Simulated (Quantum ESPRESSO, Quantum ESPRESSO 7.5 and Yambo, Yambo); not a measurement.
# A GW chain in Yambo: Mg2Ge (Fm-3m)

Aim: the G0W0 gap of Mg2Ge (Fm-3m) on PBE, step by step.

Method: PBE and many-body steps on it, plane waves, in Quantum ESPRESSO 7.5 and Yambo 5.3.0.

Most raw output is cut from this account.

The database entry behind the starting cell differs from later determinations by our own check (0.1 to 0.3 % short, probably kX units), so it need not match the best structure at ambient conditions.

**1. The structure**

Symmetry: Fm-3m, No. 225, cubic system. Conventional cell: a = 6.378 Å, b = 6.378 Å, c = 6.378 Å, α = 90.00°, β = 90.00°, γ = 90.00°. Mg has 4 Ge at 2.76 Å nearest. Nearest to Ge lie 8 Mg at 2.76 Å. Farther neighbours are not listed.

The cell and positions come from the Crystallography Open Database and are kept as given unless a step says otherwise.

**2. Ground state**

This step: Quantum ESPRESSO 7.5; DFT, PBE, plane waves, norm-conserving pseudopotentials.

The ground-state density comes first.

pw.in reads:

```
&control
  calculation = 'scf'
  prefix = 'x'
  outdir = 'o'
  pseudo_dir = 'pseudo'
/
&system
  ibrav = 0
  nat = 3
  ntyp = 2
  ecutwfc = 116.0
  nbnd = 26
  force_symmorphic = .true.
/
&electrons
  conv_thr = 1e-10
  electron_maxstep = 80
  mixing_beta = 0.5
/
ATOMIC_SPECIES
  Mg 24.305 Mg.upf
  Ge 72.63 Ge.upf
CELL_PARAMETERS angstrom
  0.0000000000 3.1890000000 3.1890000000
  3.1890000000 0.0000000000 3.1890000000
  3.1890000000 3.1890000000 -0.0000000000
ATOMIC_POSITIONS crystal
  Mg 0.2500000000 0.2500000000 0.2500000000
  Mg 0.7500000000 0.7500000000 0.7500000000
  Ge 0.0000000000 0.0000000000 0.0000000000
K_POINTS automatic
  6 6 6 0 0 0
```

On the command line:

```console
$ OMP_NUM_THREADS=1 mpirun -n 4 pw.x -nk 4 -in pw.in > pw.out
```

It took 17 s on 4 MPI ranks of Arm Neoverse V1, shared host; peak memory 0.45 GiB.

Numbers from this step:

* total energy: -10842.8234 eV
* gap: 0.1347 eV
* k of the valence top: 0, 0, 0
* k of the conduction bottom: 0, -0.5, -0.5
* least direct gap: 1.045 eV

The gap is indirect, with the least direct gap 0.91 eV higher.

**3. Bands along the symmetry lines**

Levels along a band path, at the cheap level, show where the edges lie and whether the meshes to come will hold them.

pw.in reads:

```
&control
  calculation = 'bands'
  prefix = 'x'
  outdir = 'o'
  pseudo_dir = 'pseudo'
/
&system
  ibrav = 0
  nat = 3
  ntyp = 2
  ecutwfc = 116.0
  nbnd = 27
  force_symmorphic = .true.
/
&electrons
  conv_thr = 1e-9
  electron_maxstep = 80
  diago_full_acc = .true.
  diago_thr_init = 5e-6
/
ATOMIC_SPECIES
  Mg 24.305 Mg.upf
  Ge 72.63 Ge.upf
CELL_PARAMETERS angstrom
  0.0000000000 3.1890000000 3.1890000000
  3.1890000000 0.0000000000 3.1890000000
  3.1890000000 3.1890000000 -0.0000000000
ATOMIC_POSITIONS crystal
  Mg 0.2500000000 0.2500000000 0.2500000000
  Mg 0.7500000000 0.7500000000 0.7500000000
  Ge 0.0000000000 0.0000000000 0.0000000000
K_POINTS crystal
  50
  0.00000000 0.00000000 0.00000000 1
  0.06250000 0.00000000 0.06250000 1
  0.12500000 0.00000000 0.12500000 1
  0.18750000 0.00000000 0.18750000 1
  0.25000000 0.00000000 0.25000000 1
  0.31250000 0.00000000 0.31250000 1
  0.37500000 0.00000000 0.37500000 1
  0.43750000 0.00000000 0.43750000 1
  0.50000000 0.00000000 0.50000000 1
  0.51562500 0.03125000 0.51562500 1
  0.53125000 0.06250000 0.53125000 1
  0.54687500 0.09375000 0.54687500 1
  0.56250000 0.12500000 0.56250000 1
  0.57812500 0.15625000 0.57812500 1
  0.59375000 0.18750000 0.59375000 1
  0.60937500 0.21875000 0.60937500 1
  0.62500000 0.25000000 0.62500000 1
  0.37500000 0.37500000 0.75000000 1
  0.32812500 0.32812500 0.65625000 1
  0.28125000 0.28125000 0.56250000 1
  0.23437500 0.23437500 0.46875000 1
  0.18750000 0.18750000 0.37500000 1
  0.14062500 0.14062500 0.28125000 1
  0.09375000 0.09375000 0.18750000 1
  0.04687500 0.04687500 0.09375000 1
  0.00000000 0.00000000 0.00000000 1
  0.06250000 0.06250000 0.06250000 1
  0.12500000 0.12500000 0.12500000 1
  0.18750000 0.18750000 0.18750000 1
  0.25000000 0.25000000 0.25000000 1
  0.31250000 0.31250000 0.31250000 1
  0.37500000 0.37500000 0.37500000 1
  0.43750000 0.43750000 0.43750000 1
  0.50000000 0.50000000 0.50000000 1
  0.50000000 0.46875000 0.53125000 1
  0.50000000 0.43750000 0.56250000 1
  0.50000000 0.40625000 0.59375000 1
  0.50000000 0.37500000 0.62500000 1
  0.50000000 0.34375000 0.65625000 1
  0.50000000 0.31250000 0.68750000 1
  0.50000000 0.28125000 0.71875000 1
  0.50000000 0.25000000 0.75000000 1
  0.50000000 0.21875000 0.71875000 1
  0.50000000 0.18750000 0.68750000 1
  0.50000000 0.15625000 0.65625000 1
  0.50000000 0.12500000 0.62500000 1
  0.50000000 0.09375000 0.59375000 1
  0.50000000 0.06250000 0.56250000 1
  0.50000000 0.03125000 0.53125000 1
  0.50000000 0.00000000 0.50000000 1
```

Elapsed: 12 s, on 4 MPI ranks; peak memory 0.35 GiB.

This step gave:

* gap: 0.1347 eV
* k of the valence top: 0, 0, 0
* k of the conduction bottom: 0.5, 0, 0.5
* least direct gap: 1.045 eV

The gap is 0.135 eV, as in the run before at this level.

The electronic bands at the labelled points (eV, zero at the top of the highest filled band):

```csv
point,band 18,band 19,band 20,band 21,band 22,band 23,band 24,band 25
Γ,-9.77,0.00,0.00,0.00,1.05,2.81,2.81,2.81
halfway,-9.10,-2.73,-1.30,-1.30,1.37,1.74,5.12,5.12
X,-8.06,-4.55,-2.02,-2.02,0.13,0.54,7.92,7.92
halfway,-8.05,-4.44,-2.67,-1.94,0.38,1.35,7.19,7.23
U,-8.08,-4.11,-3.52,-1.69,0.70,3.13,6.06,6.10
jump to K,-8.08,-4.11,-3.52,-1.69,0.70,3.13,6.06,6.10
halfway,-9.04,-3.17,-2.01,-0.40,2.28,3.61,3.67,3.70
Γ,-9.77,0.00,0.00,0.00,1.05,2.81,2.81,2.81
halfway,-9.27,-3.01,-0.45,-0.45,1.40,3.25,3.25,4.78
L,-8.52,-4.87,-0.74,-0.74,1.01,2.75,2.75,4.84
halfway,-8.30,-4.48,-2.61,-1.52,2.26,2.37,4.73,5.33
W,-8.03,-3.69,-3.69,-2.72,2.78,3.73,3.78,3.78
halfway,-8.04,-4.33,-2.73,-2.43,1.13,1.64,5.87,6.34
X,-8.06,-4.55,-2.02,-2.02,0.13,0.54,7.92,7.92
```

**4. Empty states on the mesh, 4×4×4 mesh, 291 bands**

The sums over transitions need many empty states on a uniform mesh; this step solves for them.

pw.in reads:

```
&control
  calculation = 'nscf'
  prefix = 'x'
  outdir = 'o'
  pseudo_dir = 'pseudo'
/
&system
  ibrav = 0
  nat = 3
  ntyp = 2
  ecutwfc = 116.0
  nbnd = 291
  force_symmorphic = .true.
/
&electrons
  conv_thr = 1e-9
  electron_maxstep = 80
  diago_full_acc = .true.
  diago_thr_init = 5e-6
/
ATOMIC_SPECIES
  Mg 24.305 Mg.upf
  Ge 72.63 Ge.upf
CELL_PARAMETERS angstrom
  0.0000000000 3.1890000000 3.1890000000
  3.1890000000 0.0000000000 3.1890000000
  3.1890000000 3.1890000000 -0.0000000000
ATOMIC_POSITIONS crystal
  Mg 0.2500000000 0.2500000000 0.2500000000
  Mg 0.7500000000 0.7500000000 0.7500000000
  Ge 0.0000000000 0.0000000000 0.0000000000
K_POINTS automatic
  4 4 4 0 0 0
```

It took 61 s on 4 MPI ranks; peak memory 1.1 GiB.

This step gave:

```
gap                                                           : 0.1347 eV
k of the valence top                                          : 0, 0, 0
k of the conduction bottom                                    : 0, -0.5, -0.5
least direct gap                                              : 1.045 eV
k points computed                                             : 8
lowest point of the top converged band, above the valence top : 137.0918 eV
```

On this mesh the gap is 0.135 eV.

**5. Conversion and set-up**

This step: Yambo 5.3.0; conversion and set-up on PBE, plane waves, norm-conserving pseudopotentials.

The states are converted to the many-body program's format and the q mesh is built.

On the command line:

```console
$ (cd o/x.save; p2y > p2y.log; mv SAVE ../..); yambo > setup.log
```

Hardware: 1 MPI rank.

**6. Screening and self-energy, 4×4×4 mesh, 291 bands, screening to 210.9 eV**

Now the one-shot GW correction: screening in the RPA, then the self-energy of the levels asked for.

This step: G0W0 on PBE, plane waves, norm-conserving pseudopotentials.

gw1.in reads:

```
HF_and_locXC
gw0
dyson
ppa
em1d
rim_cut
RandQpts= 1000000
RandGvec= 1 RL
EXXRLvcs= 116 Ry
VXCRLvcs= 464 Ry
Chimod= "HARTREE"
% BndsRnXp
 1 | 291 |
%
NGsBlkXp= 15.5 Ry
% LongDrXp
 1 | 1 | 1 |
%
% GbndRnge
 1 | 291 |
%
DysSolver= "n"
ExtendOut
PPAPntXp= 27.21138 eV
% QPkrange
 1 | 1 | 20 | 23 |
 7 | 7 | 20 | 23 |
%
```

On the command line:

```console
$ OMP_NUM_THREADS=1 mpirun -n 4 yambo -F gw1.in -J gw1 -C gw1 > gw1.log
```

This step gave:

- G0W0 gap on the points computed: 0.5380 eV
- starting gap on the mesh: 0.1347 eV
- k of the valence top: 0, 0, 0
- k of the conduction bottom: 0, -0.5, -0.5
- least direct G0W0 gap on the computed points: 1.621 eV
- Z at the valence top: 0.7770
- Z at the conduction bottom: 0.7899

The gap on the mesh goes from 0.13 eV to 0.54 eV, a correction of +0.40 eV.

Limits: finite bands, cutoff and mesh; no spin-orbit coupling; coarse k mesh. v1 is the top filled band, c1 the lowest empty one. Levels before and after the correction, in eV, zero at the valence-band top of each column:

```csv
,conduction bottom,valence top
Kohn-Sham,0.13,0.00
G0W0,0.54,0.00
```

```csv
,level,energy (eV)
Kohn-Sham,Γ v2-v1,0.000
Kohn-Sham,Γ c1,1.045
Kohn-Sham,Γ c2,2.810
Kohn-Sham,(0 -0.5 -0.5) v2-v1,-2.022
Kohn-Sham,(0 -0.5 -0.5) c1,0.135
Kohn-Sham,(0 -0.5 -0.5) c2,0.543
G0W0,Γ v2-v1,0.000
G0W0,Γ c1,1.621
G0W0,Γ c2,3.410
G0W0,(0 -0.5 -0.5) v2-v1,-2.107
G0W0,(0 -0.5 -0.5) c1,0.538
G0W0,(0 -0.5 -0.5) c2,1.031
```

**7. Time**

Times are wall times on the hardware named with each run, good to a factor of about two.

```csv
step,time,memory (GiB)
ground state,17 s,0.45
bands along the symmetry lines,12 s,0.35
empty states on the mesh,61 s,1.1
```

**8. Summary of results**

| Item | Value |
| --- | --- |
| PBE gap | 0.13 eV, indirect |
| G0W0 gap on the mesh | 0.54 eV |
| GW settings | 4×4×4 mesh, 291 bands, screening to 210.9 eV, Godby-Needs plasmon pole |
| known limits | not at the basis limit; no spin-orbit coupling; coarse k mesh |

What this shows: G0W0 moves the gap on the mesh from 0.13 eV to 0.54 eV (+0.40 eV), with Z of 0.78 and 0.79 at the edges. Only 2 of the mesh's irreducible points were corrected, so a valley elsewhere could overtake. The dearest step here is «screening and self-energy». Bands and cutoff are finite, so the gap is not at the basis limit. The miss can reach some tenths of an eV and take either sign; the mesh is an error of its own. In the G0W0 run levels were corrected at 2 k points alone, so a gap called «on the mesh» is the least over those, and an edge elsewhere would be missed. The 4×4×4 mesh is coarse for this cell, which bears on the long-range parts of exchange and screening. The many-body steps are scalar-relativistic: spin-orbit coupling is not in them.

[Paths, hosts, dates, memory and timing lines, banners, echoed tables and standing remarks are left out of the program output.]

[Logs are printed without paths, hosts, clocks, repeated set-up lines and the standing remarks that a program may print on its own settings, such as how far it seeks lower states.]

[Runs of the session that timed out or met a known fault of the program may be left out.]

[Hosts, paths, dates, database ids (printed as entryN), source tags and the programs' standing remarks are cut or masked in the printed files.]
